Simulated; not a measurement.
The system is BaCo2As2, space group I4/mmm.

It takes space group I4/mmm (No. 139, tetragonal). Conventional cell: a = 4.002 Å, b = 4.002 Å, c = 12.391 Å, α = 90.00°, β = 90.00°, γ = 90.00°. Ba has 8 As at 3.43 Å and 8 Co at 3.69 Å nearest. Nearest to Co lie 4 As at 2.31 Å and 4 Co at 2.83 Å and 4 Ba at 3.69 Å. As has 4 Co at 2.31 Å and 4 Ba at 3.43 Å nearest. Farther neighbours are not listed.

```cif
data_structure
_symmetry_space_group_name_H-M 'P 1'
_symmetry_Int_Tables_number 1
_cell_length_a 6.8113
_cell_length_b 6.8113
_cell_length_c 6.8113
_cell_angle_alpha 145.832
_cell_angle_beta 145.832
_cell_angle_gamma 49.096
_cell_volume 99.23
loop_
_atom_site_label
_atom_site_type_symbol
_atom_site_fract_x
_atom_site_fract_y
_atom_site_fract_z
_atom_site_occupancy
Ba1 Ba 0.00000 0.00000 0.00000 1
Co2 Co 0.75000 0.25000 0.50000 1
Co3 Co 0.25000 0.75000 0.50000 1
As4 As 0.65708 0.65708 0.00000 1
As5 As 0.34292 0.34292 0.00000 1
```

Level of theory: PBE; plane-wave spin-polarised DFT, collinear, default PAW files, self-consistent single point. Settings: cutoff 420 eV, 16×16×16 k-mesh, Fermi-Dirac occupations, smearing width 0.05 eV, initial order ferro ++, supercell matrix ([1, 0, 0], [0, 1, 0], [0, 0, 1]), start orbitals atoms, starting moments 0 2 2 0 0 μB. The run is spin-polarised. Functional: PBE. The cell is a computed entry of a database, at its computed volume; whether it is the phase that this substance takes at low temperature was not checked, so the results belong to this structure alone.

Q: Predict the site moment.

The site moments add up to 1.09 μB, as the cell's moment does. Symmetry leaves 3 kinds of site among the 5 atoms, and equivalent atoms carry values of equal size. Of the site moment by atom, the largest in size is 0.538 μB, on Co2.

Site moment by atom:

| atom | site moment (μB) |
| --- | --- |
| Ba1 | 0.013 |
| Co2 | 0.538 |
| Co3 | 0.538 |
| As4 | 0.000 |
| As5 | 0.000 |

Run time: 87 s on 4 threads of Arm Neoverse V1, shared host (SCF, PBE, spin-polarised, BaCo2As2, 5 atoms, k-mesh 16×16×16, cutoff 420 eV).

[Logs and program files are shortened in this print: banners, set-up blocks, solver, clock and traceback lines can be left out without a mark of their own.]

[Logs are printed without paths, hosts, clocks, repeated set-up lines and the standing remarks that a program may print on its own settings, such as how far it seeks lower states.]

[Hosts, paths, dates, database ids (printed as entryN), source tags and the programs' standing remarks are cut or masked in the printed files.]

[Where a cell is said to come from a database of computed structures, the database is the Materials Project.]
